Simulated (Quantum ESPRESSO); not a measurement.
**BeS (F-43m): phonons against volume**

Which modes of BeS drive its thermal expansion?

What experiment has found for this phase:
- heat capacity C_P per formula unit 34.2 J/mol/K and bulk modulus 105 GPa near room temperature (given in “High-Throughput Prediction of Finite-Temperature Properties using the Quasi-Harmonic Approximation”, 2016, arXiv:1603.06924)

Calculated with Quantum ESPRESSO 7.5; DFT LDA, scalar-relativistic, plane waves, GBRV ultrasoft pseudopotentials.

The database entry behind the starting cell differs from later determinations by our own check (0.1 to 0.3 % short, probably kX units), so it need not match the best structure at ambient conditions.

## Step 1: Set-up

Symmetry: F-43m, No. 216, cubic system. Conventional cell: a = 4.850 Å, b = 4.850 Å, c = 4.850 Å, α = 90.00°, β = 90.00°, γ = 90.00°. Nearest to Be lie 4 S at 2.10 Å. Nearest to S lie 4 Be at 2.10 Å. Farther neighbours and most contacts between anions are not listed.

## Step 2: Probe on a coarse mesh

Before spending time, one coarse run tells the gap and the pressure of the starting cell.

The input, probe.in:

```
 &control
    calculation='scf',
    prefix='x',
    outdir='./tmp',
    pseudo_dir='./pseudo',
    tprnfor=.true.,
    tstress=.true.,
    verbosity='high',
 /
 &system
    ibrav=0,
    nat=2,
    ntyp=2,
    ecutwfc=45.0,
    ecutrho=270.0,
    occupations='smearing',
    smearing='gaussian',
    degauss=0.01,
 /
 &electrons
    conv_thr=1.0d-07,
    mixing_beta=0.7,
    electron_maxstep=100,
 /
ATOMIC_SPECIES
 Be      9.0122  Be.upf
 S      32.0600  S.upf
CELL_PARAMETERS angstrom
     0.000000000    2.425000000    2.425000000
     2.425000000    0.000000000    2.425000000
     2.425000000    2.425000000    0.000000000
ATOMIC_POSITIONS crystal
 Be     0.000000000   0.000000000   0.000000000
 S      0.250000000   0.250000000   0.250000000
K_POINTS automatic
 6 6 6 0 0 0
```

On the command line:

```
$ OMP_NUM_THREADS=1 mpirun -n 8 pw.x -nk 8 -in probe.in > probe.out
```

The program printed:

```text
Program PWSCF v.7.5

     This program is part of the open-source Quantum ESPRESSO suite
     for quantum simulation of materials; please cite
         "P. Giannozzi et al., J. Phys.:Condens. Matter 21 395502 (2009);
         "P. Giannozzi et al., J. Phys.:Condens. Matter 29 465901 (2017);
         "P. Giannozzi et al., J. Chem. Phys. 152 154105 (2020);
     in publications or presentations arising from this work. More details at

     Message from routine setup:
     using ibrav=0 with symmetry is DISCOURAGED, use correct ibrav instead

     G-vector sticks info
     --------------------
     sticks:   dense  smooth     PW     G-vecs:    dense   smooth      PW
     Sum         769     511    163                14331     7799    1411

     Using Slab Decomposition

     bravais-lattice index     =            0
     lattice parameter (alat)  =       6.4808  a.u.
     unit-cell volume          =     192.4695 (a.u.)^3
     number of atoms/cell      =            2
     number of atomic types    =            2
     number of electrons       =        10.00
     number of Kohn-Sham states=            9
     kinetic-energy cutoff     =      45.0000  Ry
     charge density cutoff     =     270.0000  Ry
     scf convergence threshold =      1.0E-07
     mixing beta               =       0.7000
     number of iterations used =            8  plain     mixing
     Exchange-correlation=  SLA  PZ   NOGX NOGC
                           (   1   1   0   0   0   0   0)

     celldm(1)=   6.480755  celldm(2)=   0.000000  celldm(3)=   0.000000
     celldm(4)=   0.000000  celldm(5)=   0.000000  celldm(6)=   0.000000

     crystal axes: (cart. coord. in units of alat)
               a(1) = (   0.000000   0.707107   0.707107 )
               a(2) = (   0.707107   0.000000   0.707107 )
               a(3) = (   0.707107   0.707107   0.000000 )

     reciprocal axes: (cart. coord. in units 2 pi/alat)
               b(1) = ( -0.707107  0.707107  0.707107 )
               b(2) = (  0.707107 -0.707107  0.707107 )
               b(3) = (  0.707107  0.707107 -0.707107 )

     PseudoPot. # 1 for Be read from file:
     ./pseudo/Be.upf
     Pseudo is Ultrasoft, Zval =  4.0
     Using radial grid of  769 points,  6 beta functions with:
                l(1) =   0
                l(2) =   0
                l(3) =   0
                l(4) =   1
                l(5) =   1
                l(6) =   2
     Q(r) pseudized with 10 coefficients,  rinner =    1.000   1.000   1.000
                                                       1.000   1.000

     PseudoPot. # 2 for S  read from file:
     ./pseudo/S.upf
     Pseudo is Ultrasoft + core correction, Zval =  6.0
     Using radial grid of  907 points,  6 beta functions with:
                l(1) =   0
                l(2) =   0
                l(3) =   1
                l(4) =   1
                l(5) =   2
                l(6) =   2
     Q(r) pseudized with  8 coefficients,  rinner =    1.300   1.300   1.300
                                                       1.300   1.300

     atomic species   valence    mass     pseudopotential
     Be                4.00     9.01220     Be( 1.00)
     S                 6.00    32.06000     S ( 1.00)

     24 Sym. Ops. (no inversion) found

                                    s                        frac. trans.

      isym =  1     identity

 cryst.   s( 1) = (     1          0          0      )
                  (     0          1          0      )
                  (     0          0          1      )

 cart.    s( 1) = (  1.0000000 -0.0000000  0.0000000 )
                  ( -0.0000000  1.0000000  0.0000000 )
                  ( -0.0000000  0.0000000  1.0000000 )

      isym =  2     180 deg rotation - cart. axis [0,0,1]

 cryst.   s( 2) = (     0          1         -1      )
                  (     1          0         -1      )
                  (     0          0         -1      )

 cart.    s( 2) = ( -1.0000000  0.0000000  0.0000000 )
                  (  0.0000000 -1.0000000  0.0000000 )
                  (  0.0000000 -0.0000000  1.0000000 )

      isym =  3     180 deg rotation - cart. axis [0,1,0]

 cryst.   s( 3) = (     0         -1          1      )
                  (     0         -1          0      )
                  (     1         -1          0      )

 cart.    s( 3) = ( -1.0000000 -0.0000000 -0.0000000 )
                  (  0.0000000  1.0000000 -0.0000000 )
                  (  0.0000000  0.0000000 -1.0000000 )

      isym =  4     180 deg rotation - cart. axis [1,0,0]

 cryst.   s( 4) = (    -1          0          0      )
                  (    -1          0          1      )
                  (    -1          1          0      )

 cart.    s( 4) = (  1.0000000  0.0000000 -0.0000000 )
                  ( -0.0000000 -1.0000000 -0.0000000 )
                  ( -0.0000000 -0.0000000 -1.0000000 )

      isym =  5     120 deg rotation - cart. axis [-1,-1,-1]

 cryst.   s( 5) = (     0          0          1      )
[...]
cart.    s( 5) = (  0.0000000  1.0000000 -0.0000000 )
[...]
isym =  6     120 deg rotation - cart. axis [-1,1,1]

 cryst.   s( 6) = (     1         -1          0      )
[...]
cart.    s( 6) = ( -0.0000000 -1.0000000 -0.0000000 )
[...]
isym =  7     120 deg rotation - cart. axis [1,1,-1]

 cryst.   s( 7) = (    -1          1          0      )
[...]
cart.    s( 7) = ( -0.0000000  1.0000000  0.0000000 )
[...]
isym =  8     120 deg rotation - cart. axis [1,-1,1]

 cryst.   s( 8) = (     0          0         -1      )
[...]
cart.    s( 8) = (  0.0000000 -1.0000000  0.0000000 )
[...]
isym =  9     120 deg rotation - cart. axis [1,1,1]

 cryst.   s( 9) = (     0          1          0      )
[...]
cart.    s( 9) = ( -0.0000000  0.0000000  1.0000000 )
[...]
isym = 10     120 deg rotation - cart. axis [-1,1,-1]

 cryst.   s(10) = (    -1          0          1      )
[...]
cart.    s(10) = (  0.0000000 -0.0000000  1.0000000 )
[...]
isym = 11     120 deg rotation - cart. axis [1,-1,-1]

 cryst.   s(11) = (     1          0         -1      )
[...]
cart.    s(11) = (  0.0000000  0.0000000 -1.0000000 )
[...]
isym = 12     120 deg rotation - cart. axis [-1,-1,1]

 cryst.   s(12) = (     0         -1          0      )
[...]
cart.    s(12) = ( -0.0000000 -0.0000000 -1.0000000 )
[...]
13.0267

     occupation numbers
     1.0000   1.0000   1.0000   1.0000   1.0000   0.0000   0.0000   0.0000
     0.0000

          k = 0.2357 0.2357-0.2357 (   968 PWs)   bands (ev):

   -91.9055  -7.2391   0.7286   4.4924   4.4924  10.6997  11.8376  11.8376
    15.4879

     occupation numbers
     1.0000   1.0000   1.0000   1.0000   1.0000   0.0000   0.0000   0.0000
     0.0000

          k =-0.3536-0.3536 0.3536 (   978 PWs)   bands (ev):

   -91.9055  -6.7070  -0.5087   4.2865   4.2865  10.6722  11.7373  11.7373
    16.2493

     occupation numbers
     1.0000   1.0000   1.0000   1.0000   1.0000   0.0000   0.0000   0.0000
     0.0000

          k = 0.2357 0.0000-0.0000 (   966 PWs)   bands (ev):

   -91.9055  -7.9168   3.7832   4.3854   4.3854  10.1440  12.4252  12.4252
    12.4427

     occupation numbers
     1.0000   1.0000   1.0000   1.0000   1.0000   0.0000   0.0000   0.0000
     0.0000

          k = 0.3536 0.1179-0.1179 (   981 PWs)   bands (ev):

   -91.9055  -7.2835   1.6148   3.8281   3.8653  10.3129  12.6700  12.9145
    13.3196

     occupation numbers
     1.0000   1.0000   1.0000   1.0000   1.0000   0.0000   0.0000   0.0000
     0.0000

          k =-0.2357-0.4714 0.4714 (   992 PWs)   bands (ev):

   -91.9055  -6.5963  -0.0552   3.1727   3.7689  10.5569  12.5998  13.0315
    14.9963

     occupation numbers
     1.0000   1.0000   1.0000   1.0000   1.0000   0.0000   0.0000   0.0000
     0.0000

          k =-0.1179-0.3536 0.3536 (   975 PWs)   bands (ev):

   -91.9054  -6.7796   0.3355   2.8951   4.2226  11.0830  12.5135  12.5878
    15.3805

     occupation numbers
     1.0000   1.0000   1.0000   1.0000   1.0000   0.0000   0.0000   0.0000
     0.0000

          k = 0.0000-0.2357 0.2357 (   975 PWs)   bands (ev):

[...]
occupation numbers
[...]
k = 0.4714 0.0000-0.0000 (  1002 PWs)   bands (ev):

[...]
occupation numbers
[...]
k =-0.1179-0.5893 0.5893 (   987 PWs)   bands (ev):

[...]
occupation numbers
[...]
k =-0.0000-0.4714 0.4714 (   981 PWs)   bands (ev):

[...]
occupation numbers
[...]
k =-0.7071 0.0000 0.0000 (   982 PWs)   bands (ev):

   -91.9054  -6.1630   0.2966   2.6592   2.6592   8.2277  10.1189  17.8760
    17.8760

     occupation numbers
     1.0000   1.0000   1.0000   1.0000   1.0000   0.0000   0.0000   0.0000
     0.0000

          k =-0.2357-0.4714 0.7071 (   983 PWs)   bands (ev):

   -91.9055  -6.6624   0.9137   2.3112   3.3927  10.9156  12.1624  13.0374
    15.4376

     occupation numbers
     1.0000   1.0000   1.0000   1.0000   1.0000   0.0000   0.0000   0.0000
     0.0000

          k =-0.1179-0.3536 0.5893 (   988 PWs)   bands (ev):

   -91.9054  -6.2748   0.4276   1.8622   2.9071  11.3302  12.1943  14.6692
    15.3826

     occupation numbers
     1.0000   1.0000   1.0000   1.0000   1.0000   0.0000   0.0000   0.0000
     0.0000

          k =-0.7071 0.2357 0.0000 (   978 PWs)   bands (ev):

   -91.9054  -6.1199   0.7206   1.8763   2.0825  10.2910  11.8512  15.1585
    15.6502

     occupation numbers
     1.0000   1.0000   1.0000   1.0000   1.0000   0.0000   0.0000   0.0000
     0.0000

     the Fermi energy is     6.9316 ev

!    total energy              =     -52.24915713 Ry
     estimated scf accuracy    <       0.00000002 Ry
     smearing contrib. (-TS)   =      -0.00000000 Ry
     internal energy E=F+TS    =     -52.24915713 Ry

     The total energy is F=E-TS. E is the sum of the following terms:
     one-electron contribution =     -16.67503746 Ry
     hartree contribution      =       7.92682119 Ry
     xc contribution           =     -13.28811306 Ry
     ewald contribution        =     -30.21282780 Ry

     convergence has been achieved in   6 iterations

     Forces acting on atoms (cartesian axes, Ry/au):

     atom    1 type  1   force =    -0.00000000    0.00000000    0.00000000
     atom    2 type  2   force =    -0.00000000   -0.00000000   -0.00000000
     The non-local contrib.  to forces
     atom    1 type  1   force =    -0.00000000   -0.00000000    0.00000000
     atom    2 type  2   force =    -0.00000000   -0.00000000    0.00000000
     The ionic contribution  to forces
     atom    1 type  1   force =     0.00000000    0.00000000    0.00000000
     atom    2 type  2   force =     0.00000000   -0.00000000    0.00000000
     The local contribution  to forces
     atom    1 type  1   force =     0.00000000    0.00000000   -0.00000000
     atom    2 type  2   force =    -0.00000000   -0.00000000   -0.00000000
     The core correction contribution to forces
     atom    1 type  1   force =     0.00000000    0.00000000    0.00000000
     atom    2 type  2   force =    -0.00000000    0.00000000   -0.00000000
     The Hubbard contrib.    to forces
     atom    1 type  1   force =     0.00000000    0.00000000    0.00000000
     atom    2 type  2   force =     0.00000000    0.00000000    0.00000000
     The SCF correction term to forces
     atom    1 type  1   force =     0.00000000   -0.00000000   -0.00000000
     atom    2 type  2   force =    -0.00000000    0.00000000    0.00000000

     Total force =     0.000000     Total SCF correction =     0.000000

     Computing stress (Cartesian axis) and pressure

          total   stress  (Ry/bohr**3)                   (kbar)     P=      -31.53
  -0.00021432   0.00000000   0.00000000          -31.53        0.00        0.00
   0.00000000  -0.00021432  -0.00000000            0.00      -31.53       -0.00
   0.00000000  -0.00000000  -0.00021432            0.00       -0.00      -31.53

     kinetic stress (kbar)   5826.53     -0.00     -0.00
                                0.00   5826.53     -0.00
                                0.00      0.00   5826.53

     local   stress (kbar)   -448.80      0.00      0.00
                                0.00   -448.80      0.00
                                0.00      0.00   -448.80

     nonloc. stress (kbar)   2798.86      0.00     -0.00
                                0.00   2798.86     -0.00
                                0.00     -0.00   2798.86

     hartree stress (kbar)   2019.50      0.00      0.00
                                0.00   2019.50      0.00
                                0.00      0.00   2019.50

     exc-cor stress (kbar)    533.64      0.00      0.00
                                0.00    533.64      0.00
                                0.00      0.00    533.64

     corecor stress (kbar)  -3064.00     -0.00     -0.00
                               -0.00  -3064.00     -0.00
                               -0.00     -0.00  -3064.00

     ewald   stress (kbar)  -7697.26     -0.00     -0.00
                               -0.00  -7697.26      0.00
                               -0.00      0.00  -7697.26

     hubbard stress (kbar)      0.00      0.00      0.00
                                0.00      0.00      0.00
                                0.00      0.00      0.00

     DFT-D   stress (kbar)      0.00      0.00      0.00
[...]
XDM     stress (kbar)      0.00      0.00      0.00
[...]
dft-nl  stress (kbar)      0.00      0.00      0.00
                                0.00      0.00      0.00
                                0.00      0.00      0.00

     TS-vdW  stress (kbar)      0.00      0.00      0.00
                                0.00      0.00      0.00
                                0.00      0.00      0.00

     MDB     stress (kbar)      0.00      0.00      0.00
                                0.00      0.00      0.00
                                0.00      0.00      0.00

     3D-RISM stress (kbar)      0.00      0.00      0.00
                                0.00      0.00      0.00
                                0.00      0.00      0.00

     Writing all to output data dir ./tmp/x.save/ :
     XML data file, charge density, pseudopotentials, collected wavefunctions

   JOB DONE.
```

Run time: 1.3 s. Hardware: 8 MPI ranks of Arm Neoverse V2, shared host; 9.7 s of CPU time.

A gap read on the k-mesh alone can miss the band edges.

Numbers from this step:

```
volume per atom   : 14.26 Å³
pressure          : -3.153 GPa
gap on the k-mesh : 2.895 eV
```

The start is under -3.2 GPa at this level and looks like an insulator or semiconductor on this mesh.

[end of part 1 of 8]

[Logs are printed without paths, hosts, clocks, repeated set-up lines and the standing remarks that a program may print on its own settings, such as how far it seeks lower states.]

[Hosts, paths, dates, database ids (printed as entryN), source tags and the programs' standing remarks are cut or masked in the printed files.]

[A step with changed settings may run another functional than the one named; its input shows which.]

[Of the runs on displaced cells, only some may be shown.]
